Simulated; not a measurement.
**What do other settings change for cubic perovskite-type KMgH3, displaced supercell (135 atoms)?**

The cell holds 135 atoms: 27 K, 27 Mg and 81 H. Its edges and angles: a = 12.075 Å, b = 12.075 Å, c = 12.075 Å, α = 90.0°, β = 90.0°, γ = 90.0°. It derives from KMgH3 (cubic perovskite-type), repeated 3×3×3. Cubic perovskite-type KMgH3 (cell 4.025, 4.025, 4.025, 90, 90, 90), 3 x 3 x 3 conventional cells; every coordinate displaced by a Gaussian of 0.05 Å.

Geometry: as built.

Reference run: Kohn-Sham DFT, PBE, PAW (set soft_2), plane waves, cutoff 420 eV, Γ point, fixed occupations.

- r.m.s. force component: 0.1991 eV/Å
- pressure: 0.171 GPa
- gap (highest filled to lowest empty level): 3.484 eV
- SCF cycles: 7
- time: 5.2 s on 8 threads of AMD EPYC 9R45, shared host

Q: Estimate how much each variant changes the results, and its time and memory.
- cutoff 250 eV
- support functions high
- charge +1 (smearing 0.025 eV, spin polarised)
- functional revPBE
- scf.n_extra_bands = 32

Differences are against the plane-wave reference (Kohn-Sham DFT, PBE, PAW (set soft_2), plane waves), whose r.m.s. force component is 0.199 eV/Å. Energies are set beside the reference only for runs with its functional, potentials and electron count. The program adds a Pulay correction for the finite basis to its stress, so pressure follows the cutoff otherwise than in a code without one. Times are for 8 threads of AMD EPYC 9R45, shared host. The reference's time includes grids, which some other runs skip.

```
                                          run  Δ force, r.m.s. (meV/Å)  share of r.m.s. force (%)  Δ energy (meV/atom)  Δ pressure (GPa)  Δ gap (eV)  cycles   time  host memory (GiB)
                                    reference                        -                          -                    -                 -           -       7  5.2 s                2.4
                                cutoff 250 eV                     3.20                       1.61                  100             0.260     -0.0107       7  2.7 s                1.3
                       support functions high                    0.158                     0.0792                -1.24           -0.0074     -4.0e-4      13   60 s                5.5
charge +1 (smearing 0.025 eV, spin polarised)                     14.9                       7.46                    -                 -           -      18   12 s                4.0
                            functional revPBE                     4.65                       2.33                    -              1.40       0.145       7  4.9 s                2.4
                       scf.n_extra_bands = 32                    0.003                     0.0016                    0                 0           0       6    4 s                2.0
```

The change to functional revPBE moves the forces by 4.6 meV/Å r.m.s. (2.3 %). Among numerical settings the force difference runs from 0.003 meV/Å (scf.n_extra_bands = 32) to 3.2 meV/Å (cutoff 250 eV). At 135 atoms the run with support functions high takes roughly 11 times the time of plane waves (whose run also made extra analyses, so the like-for-like ratio is larger), in 13 SCF cycles against 7. Differences between support functions and plane waves include what basis error the plane-wave run still has. 

[Logs are printed without paths, hosts, clocks, repeated set-up lines and the standing remarks that a program may print on its own settings, such as how far it seeks lower states.]

[Hosts, paths, dates, database ids (printed as entryN), source tags and the programs' standing remarks are cut or masked in the printed files.]
